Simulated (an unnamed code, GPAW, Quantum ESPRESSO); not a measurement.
# Monolayer T-VSe2: surface electronic structure, part 4 of 8

Aim: the bands that angle-resolved photoemission would see on monolayer T-VSe2, and the vacuum level. The plain 1×1 cell leaves out the charge-density wave that the real sheet forms.

unnamed code, Quantum ESPRESSO 7.5 and GPAW 26.7.0; DFT, PBEsol, plane-wave PAW, default files, scalar-relativistic (the session's first sound run).

So far, work function, upper face (eV): step 2 (relaxation, PBEsol) 5.11; step 3 (layer-resolved bands, DOS and potential, PBEsol) 5.08; step 4 (with LDA) 5.35; step 5 (with spin–orbit coupling, PBEsol spin-orbit) 5.08.

### 6. The same cell in Quantum ESPRESSO

This step: DFT, PBEsol, plane waves, ultrasoft GBRV pseudopotentials, scalar-relativistic (Quantum ESPRESSO 7.5).

The main run's cell is run in Quantum ESPRESSO, with other potentials, to see which digits hang on the program.

scf.in reads:

```
&control
  calculation = 'scf'
  prefix = 'pes'
  outdir = './tmp'
  pseudo_dir = './pp'
  tprnfor = .true.
/
&system
  ibrav = 0
  nat = 3
  ntyp = 2
  ecutwfc = 40.0
  ecutrho = 200.0
  occupations = 'smearing'
  nbnd = 21
  smearing = 'fd'
  degauss = 0.00147
  nspin = 2
  starting_magnetization(2) = 0.154
/
&electrons
  conv_thr = 3e-09
  mixing_beta = 0.3
  electron_maxstep = 120
  mixing_mode = 'local-TF'
/
ATOMIC_SPECIES
Se 78.9710 se_pbesol_v1.uspp.F.UPF
V 50.9415 v_pbesol_v1.4.uspp.F.UPF
CELL_PARAMETERS angstrom
 3.355000000 0.000000000 0.000000000
 -1.677500000 2.905515230 0.000000000
 0.000000000 0.000000000 18.067000000
ATOMIC_POSITIONS crystal
Se 0.333333333 0.666666667 0.585310963
V 0.000000000 0.000000000 0.500000000
Se 0.666666667 0.333333333 0.414689037
K_POINTS automatic
12 12 1 0 0 0
```

Run with:

```bash
OMP_NUM_THREADS=1 mpirun -n 4 pw.x -nk 4 -in scf.in > scf.out
```

Log:

```text
Program PWSCF v.7.5 starts

     This program is part of the open-source Quantum ESPRESSO suite
     for quantum simulation of materials; please cite
         "P. Giannozzi et al., J. Phys.:Condens. Matter 21 395502 (2009);
         "P. Giannozzi et al., J. Phys.:Condens. Matter 29 465901 (2017);
         "P. Giannozzi et al., J. Chem. Phys. 152 154105 (2020);
          URL
     in publications or presentations arising from this work. More details at

     Parallel version (MPI & OpenMP), running on       4 processor cores
     Number of MPI processes:                 4
     Threads/MPI process:                     1

     MPI processes distributed on     1 nodes
     122934 MiB available memory on the printing compute node when the environment starts

     Current dimensions of program PWSCF are:
     Max number of different atomic species (ntypx) = 10
     Max number of k-points (npk) =  40000
     Max angular momentum in pseudopotentials (lmaxx) =  4
     Message from routine setup:
     using ibrav=0 with symmetry is DISCOURAGED, use correct ibrav instead

     K-points division:     npool     =       4
     Subspace diagonalization in iterative solution of the eigenvalue problem:
     a serial algorithm will be used

     G-vector sticks info
     --------------------
     sticks:   dense  smooth     PW     G-vecs:    dense   smooth      PW
     Sum         559     439    139                56859    40619    6789

     Using Slab Decomposition

     bravais-lattice index     =            0
     lattice parameter (alat)  =       6.3400  a.u.
     unit-cell volume          =    1188.4976 (a.u.)^3
     number of atoms/cell      =            3
     number of atomic types    =            2
     number of electrons       =        25.00
     number of Kohn-Sham states=           21
     kinetic-energy cutoff     =      40.0000  Ry
     charge density cutoff     =     200.0000  Ry
     scf convergence threshold =      3.0E-09
     mixing beta               =       0.3000
     number of iterations used =            8  local-TF  mixing
     Exchange-correlation= SLA  PW   PSX  PSC
                           (   1   4  10   8   0   0   0)

     celldm(1)=   6.340031  celldm(2)=   0.000000  celldm(3)=   0.000000
     celldm(4)=   0.000000  celldm(5)=   0.000000  celldm(6)=   0.000000

     crystal axes: (cart. coord. in units of alat)
               a(1) = (   1.000000   0.000000   0.000000 )
               a(2) = (  -0.500000   0.866025   0.000000 )
               a(3) = (   0.000000   0.000000   5.385097 )

     reciprocal axes: (cart. coord. in units 2 pi/alat)
               b(1) = (  1.000000  0.577350 -0.000000 )
               b(2) = (  0.000000  1.154701  0.000000 )
               b(3) = (  0.000000 -0.000000  0.185698 )

     PseudoPot. # 1 for Se read from file:
     ./pp/se_pbesol_v1.uspp.F.UPF
     Pseudo is Ultrasoft + core correction, Zval =  6.0
     Generated by new atomic code, or converted to UPF format
     Using radial grid of  877 points,  6 beta functions with:
                l(1) =   0
                l(2) =   0
                l(3) =   1
                l(4) =   1
                l(5) =   2
                l(6) =   2
     Q(r) pseudized with  8 coefficients,  rinner =    1.300   1.300   1.300
                                                       1.300   1.300

     PseudoPot. # 2 for V  read from file:
     ./pp/v_pbesol_v1.4.uspp.F.UPF
     Pseudo is Ultrasoft + core correction, Zval = 13.0
     Generated by new atomic code, or converted to UPF format
     Using radial grid of  853 points,  6 beta functions with:
                l(1) =   0
                l(2) =   0
                l(3) =   1
                l(4) =   1
                l(5) =   2
                l(6) =   2
     Q(r) pseudized with  8 coefficients,  rinner =    1.100   1.100   1.100
                                                       1.100   1.100

     atomic species   valence    mass     pseudopotential
     Se                6.00    78.97100     Se( 1.00)
     V                13.00    50.94150     V ( 1.00)

     Starting magnetic structure
     atomic species   magnetization
     Se              0.000
     V               0.154

     12 Sym. Ops., with inversion, found

   Cartesian axes

     site n.     atom                  positions (alat units)
         1        Se     tau(   1) = (  -0.0000000   0.5773503   3.1519562  )
         2        V      tau(   2) = (   0.0000000   0.0000000   2.6925484  )
         3        Se     tau(   3) = (   0.5000000   0.2886751   2.2331406  )

     number of k points=    19  Fermi-Dirac smearing, width (Ry)=  0.0015
                       cart. coord. in units 2pi/alat
        k(    1) = (   0.0000000   0.0000000   0.0000000), wk =   0.0069444
        k(    2) = (   0.0000000   0.0962250   0.0000000), wk =   0.0416667
        k(    3) = (   0.0000000   0.1924501   0.0000000), wk =   0.0416667
        k(    4) = (   0.0000000   0.2886751   0.0000000), wk =   0.0416667
        k(    5) = (   0.0000000   0.3849002   0.0000000), wk =   0.0416667
        k(    6) = (   0.0000000   0.4811252   0.0000000), wk =   0.0416667
        k(    7) = (   0.0000000  -0.5773503   0.0000000), wk =   0.0208333
        k(    8) = (   0.0833333   0.1443376   0.0000000), wk =   0.0416667
        k(    9) = (   0.0833333   0.2405626   0.0000000), wk =   0.0833333
        k(   10) = (   0.0833333   0.3367877   0.0000000), wk =   0.0833333
        k(   11) = (   0.0833333   0.4330127   0.0000000), wk =   0.0833333
        k(   12) = (   0.0833333   0.5292377   0.0000000), wk =   0.0833333
        k(   13) = (   0.1666667   0.2886751   0.0000000), wk =   0.0416667
        k(   14) = (   0.1666667   0.3849002   0.0000000), wk =   0.0833333
        k(   15) = (   0.1666667   0.4811252   0.0000000), wk =   0.0833333
        k(   16) = (   0.1666667   0.5773503   0.0000000), wk =   0.0416667
        k(   17) = (   0.2500000   0.4330127   0.0000000), wk =   0.0416667
        k(   18) = (   0.2500000   0.5292377   0.0000000), wk =   0.0833333
        k(   19) = (   0.3333333   0.5773503   0.0000000), wk =   0.0138889

     Dense  grid:    56859 G-vectors     FFT dimensions: (  30,  30, 160)

     Smooth grid:    40619 G-vectors     FFT dimensions: (  25,  25, 144)

     Generating pointlists ...
     new r_m :   0.3044 (alat units)  1.9296 (a.u.) for type    1
     new r_m :   0.3044 (alat units)  1.9296 (a.u.) for type    2

[...]
negative rho (up, down):  7.939E-04 1.492E-03

     total energy              =    -231.74195470 Ry
     estimated scf accuracy    <       0.00000004 Ry

     total magnetization       =     0.71 Bohr mag/cell
     absolute magnetization    =     0.92 Bohr mag/cell

     iteration # 15     ecut=    40.00 Ry     beta= 0.30
     Davidson diagonalization with overlap
     ethr =  1.79E-10,  avg # of iterations =  2.4

     negative rho (up, down):  7.931E-04 1.491E-03

     total energy              =    -231.74195480 Ry
     estimated scf accuracy    <          4.4E-09 Ry

     total magnetization       =     0.71 Bohr mag/cell
     absolute magnetization    =     0.93 Bohr mag/cell

     iteration # 16     ecut=    40.00 Ry     beta= 0.30
     Davidson diagonalization with overlap
     ethr =  1.74E-11,  avg # of iterations =  2.5

     negative rho (up, down):  7.896E-04 1.488E-03

     Magnetic moment per site  (integrated on atomic sphere of radius R)
     atom   1 (R=0.304)  charge=  3.6702  magn= -0.0353
     atom   2 (R=0.304)  charge= 10.9348  magn=  0.6739
     atom   3 (R=0.304)  charge=  3.6702  magn= -0.0353

     End of self-consistent calculation

 ------ SPIN UP ------------

          k = 0.0000 0.0000 0.0000 (  5085 PWs)   bands (ev):

   -65.1928 -39.1481 -39.1481 -39.0944 -14.7978 -13.7719  -5.6606  -2.9016
    -2.9016  -2.2958  -0.8372  -0.8372  -0.5836   0.4473   0.4473   2.9375
     2.9375   3.9986   4.4821   4.9989   6.0194

          k = 0.0000 0.0962 0.0000 (  5095 PWs)   bands (ev):

   -65.1923 -39.1537 -39.1494 -39.0932 -14.7075 -13.7191  -5.5546  -3.2874
    -2.8730  -2.0019  -1.1755  -1.0169  -0.6745   0.3374   0.5461   2.4463
     2.8357   4.1586   4.6054   5.1661   6.5352

          k = 0.0000 0.1925 0.0000 (  5115 PWs)   bands (ev):

   -65.1909 -39.1691 -39.1530 -39.0901 -14.4466 -13.5693  -5.2501  -3.8759
    -2.8150  -2.3173  -1.6824  -1.3470  -0.7962   0.3083   0.6359   1.7424
     2.6536   4.5530   4.9562   5.5757   7.0376

          k = 0.0000 0.2887 0.0000 (  5087 PWs)   bands (ev):

   -65.1890 -39.1899 -39.1579 -39.0858 -14.0487 -13.3498  -4.8162  -4.4507
    -3.5896  -2.8097  -1.8033  -1.5661  -1.0180   0.3415   0.5347   1.6410
     2.5640   5.1153   5.4616   6.1450   6.8605

          k = 0.0000 0.3849 0.0000 (  5095 PWs)   bands (ev):

   -65.1871 -39.2107 -39.1627 -39.0816 -13.5827 -13.1106  -5.1959  -4.6876
    -4.1218  -2.9096  -2.2521  -1.5758  -1.1998   0.3105   0.4120   2.0621
     2.5672   5.3628   6.0331   6.4949   6.6483

          k = 0.0000 0.4811 0.0000 (  5071 PWs)   bands (ev):

   -65.1857 -39.2259 -39.1663 -39.0784 -13.1712 -12.9256  -5.9630  -5.0704
    -3.7574  -3.0308  -2.5991  -1.4815  -1.2998   0.1070   0.4684   2.5198
     2.5917   5.0522   5.7037   6.7582   6.9941

          k = 0.0000-0.5774 0.0000 (  5082 PWs)   bands (ev):

   -65.1852 -39.2314 -39.1676 -39.0773 -12.9900 -12.8649  -6.2776  -5.1954
    -3.6483  -3.0807  -2.6562  -1.4295  -1.3405   0.0257   0.4790   2.6023
     2.6874   5.1578   5.2328   6.5717   7.3065

          k = 0.0833 0.1443 0.0000 (  5093 PWs)   bands (ev):

   -65.1914 -39.1639 -39.1521 -39.0911 -14.5318 -13.6178  -5.3487  -3.7077
    -2.8538  -1.8420  -1.8138  -1.3435  -0.7032   0.3230   0.5614   2.0468
     2.5368   4.4318   4.8439   5.4510   6.9312

          k = 0.0833 0.2406 0.0000 (  5102 PWs)   bands (ev):

[...]
2.2904   4.9149   5.2864   5.9416   7.2777

          k = 0.0833 0.3368 0.0000 (  5091 PWs)   bands (ev):

[...]
2.3727   5.5160   5.8012   6.5796   7.0526

          k = 0.0833 0.4330 0.0000 (  5074 PWs)   bands (ev):

[...]
2.5535   5.4317   6.3666   6.6046   7.1340

          k = 0.0833 0.5292 0.0000 (  5067 PWs)   bands (ev):

[...]
2.6517   5.3051   5.7400   7.0578   7.4959

          k = 0.1667 0.2887 0.0000 (  5075 PWs)   bands (ev):

[...]
2.2233   5.4918   5.7529   6.5154   7.4927

          k = 0.1667 0.3849 0.0000 (  5066 PWs)   bands (ev):

[...]
2.4941   5.9368   6.2853   7.1039   7.2741

          k = 0.1667 0.4811 0.0000 (  5068 PWs)   bands (ev):

[...]
2.5918   5.7373   6.4710   7.1750   7.9032

          k = 0.1667 0.5774 0.0000 (  5056 PWs)   bands (ev):

[...]
2.5355   5.7896   6.0763   7.6807   8.1138

          k = 0.2500 0.4330 0.0000 (  5064 PWs)   bands (ev):

[...]
------ SPIN DOWN ----------

[...]
k = 0.0000-0.5774 0.0000 (  5082 PWs)   bands (ev):

[...]
k = 0.0833 0.5292 0.0000 (  5067 PWs)   bands (ev):

[...]
2.9927   5.4215   5.8257   7.1359   7.5779

          k = 0.1667 0.2887 0.0000 (  5075 PWs)   bands (ev):

[...]
2.5330   5.5223   5.7991   6.5316   7.5576

          k = 0.1667 0.3849 0.0000 (  5066 PWs)   bands (ev):

[...]
2.8231   6.0203   6.3203   7.1736   7.3648

          k = 0.1667 0.4811 0.0000 (  5068 PWs)   bands (ev):

[...]
2.9295   5.8573   6.5787   7.2257   7.9448

          k = 0.1667 0.5774 0.0000 (  5056 PWs)   bands (ev):

   -64.4364 -38.5164 -38.4709 -38.2858 -12.8966 -12.8330  -5.8422  -5.0407
    -3.5310  -3.2918  -2.8969  -2.7063   0.0996   0.8329   1.0989   2.1168
     2.8766   5.9448   6.1528   7.7577   8.1732

          k = 0.2500 0.4330 0.0000 (  5064 PWs)   bands (ev):

   -64.4369 -38.5073 -38.4739 -38.2868 -13.0691 -12.8816  -5.1878  -4.9647
    -3.7066  -3.3352  -3.3130  -2.5361   0.4274   0.6726   1.0476   1.7657
     2.8982   6.2883   6.5071   7.2968   7.8428

          k = 0.2500 0.5292 0.0000 (  5049 PWs)   bands (ev):

   -64.4362 -38.5080 -38.4829 -38.2852 -12.8371 -12.7874  -5.4104  -4.9519
    -4.1587  -3.5094  -3.0713  -2.8432   0.4753   0.8144   0.9794   1.9432
     2.7005   6.2054   6.6601   7.2768   8.5829

          k = 0.3333 0.5774 0.0000 (  5034 PWs)   bands (ev):

   -64.4359 -38.4973 -38.4973 -38.2845 -12.7527 -12.7527  -4.9241  -4.9138
    -4.9138  -3.6383  -2.9842  -2.9842   0.7118   0.8171   0.8171   2.2741
     2.2741   6.1926   7.1060   7.1060   8.3110

     the Fermi energy is    -0.3654 ev

!    total energy              =    -231.74195478 Ry
     estimated scf accuracy    <          2.3E-09 Ry
     smearing contrib. (-TS)   =      -0.00014514 Ry
     internal energy E=F+TS    =    -231.74180963 Ry

     The total energy is F=E-TS. E is the sum of the following terms:
     one-electron contribution =    -836.80179489 Ry
     hartree contribution      =     419.26854913 Ry
     xc contribution           =     -78.25910234 Ry
     ewald contribution        =     264.05053847 Ry

     total magnetization       =     0.71 Bohr mag/cell
     absolute magnetization    =     0.93 Bohr mag/cell

     convergence has been achieved in  16 iterations

     negative rho (up, down):  7.896E-04 1.488E-03

     Forces acting on atoms (cartesian axes, Ry/au):

     atom    1 type  1   force =     0.00000000   -0.00000000    0.00107761
     atom    2 type  2   force =    -0.00000000    0.00000000    0.00000000
     atom    3 type  1   force =    -0.00000000   -0.00000000   -0.00107761

     Total force =     0.001524     Total SCF correction =     0.000003

     XML data file, charge density, pseudopotentials, collected wavefunctions

     Called by init_run:

     Called by electrons:

     Called by c_bands:

     Called by *egterg:

     Called by h_psi:

     General routines

     Parallel routines

=------------------------------------------------------------------------------=
   JOB DONE.
=------------------------------------------------------------------------------=
```

This step gave:

```
free energy            : -3153.0099 eV
Fermi energy           : -0.3654 eV
absolute magnetization : 0.93 μB
magnetization          : 0.71 μB
site moments           : -0.0353, 0.6739, -0.0353 μB
```

The cell carries a net spin moment of 0.71 μB and an absolute one of 0.93 μB.

### 7. Quantum ESPRESSO: planar potential

pp.x writes the bare plus Hartree potential and average.x takes its planar mean, whose flat part in the vacuum is the vacuum level.

pp.in reads:

```
&inputpp
  prefix = 'pes'
  outdir = './tmp'
  filplot = 'v.dat'
  plot_num = 11
/
```

average.in reads:

```
1
v.dat
1.0
400
3
3.779
```

Run with:

```bash
OMP_NUM_THREADS=1 pp.x -in pp.in > pp.out
OMP_NUM_THREADS=1 average.x < average.in > average.out
```

Log:

```text
[banner, memory and clock lines left out]
Program POST-PROC v.7.5 starts

          URL

     ./tmp/pes.save/

     IMPORTANT: XC functional enforced from input :
     Exchange-correlation= PBESOL
                           (   1   4  10   8   0   0   0)
     Any further DFT definition will be discarded
     Please, verify this is what you really want

     G-vector sticks info

     negative rho (up, down):  7.896E-04 1.488E-03

     Calling punch_plot, plot_num =  11
     Writing data to file  v.dat
     Message from routine chdens:
     namelist plot not found or invalid, exiting

Note: The following floating-point exceptions are signalling: IEEE_DENORMAL
```

This step gave:

```yaml
work_function_upper_face: 5.083 eV
work_function_lower_face: 5.083 eV
```

From the Fermi level. The planar mean, electrostatic potential by z:

```csv
z (Å),"planar mean, electrostatic potential (eV)"
0.0,5.08
0.5,5.08
1.0,5.08
1.5,5.08
2.0,5.08
2.5,5.08
3.0,5.08
3.5,5.08
4.0,5.08
4.5,5.08
5.0,5.05
5.5,4.96
6.0,4.50
6.5,2.42
7.0,-6.42
7.5,-15.8
8.0,-8.25
8.5,-7.10
9.0,-13.8
9.5,-8.14
10.0,-7.00
10.5,-15.6
11.0,-8.28
11.5,1.82
12.0,4.37
12.5,4.93
13.0,5.05
13.5,5.08
14.0,5.08
14.5,5.08
15.0,5.08
15.5,5.08
16.0,5.08
16.5,5.08
17.0,5.08
17.5,5.08
18.0,5.08
```

[end of part 4 of 8]

[Logs are printed without paths, hosts, clocks, repeated set-up lines and the standing remarks that a program may print on its own settings, such as how far it seeks lower states.]

[Hosts, paths, dates, database ids (printed as entryN), source tags and the programs' standing remarks are cut or masked in the printed files.]

[Maps of the electrostatic potential energy from the unnamed code leave out the sawtooth potential of an applied field or a dipole correction, so their vacuum need not be flat; work functions include it.]
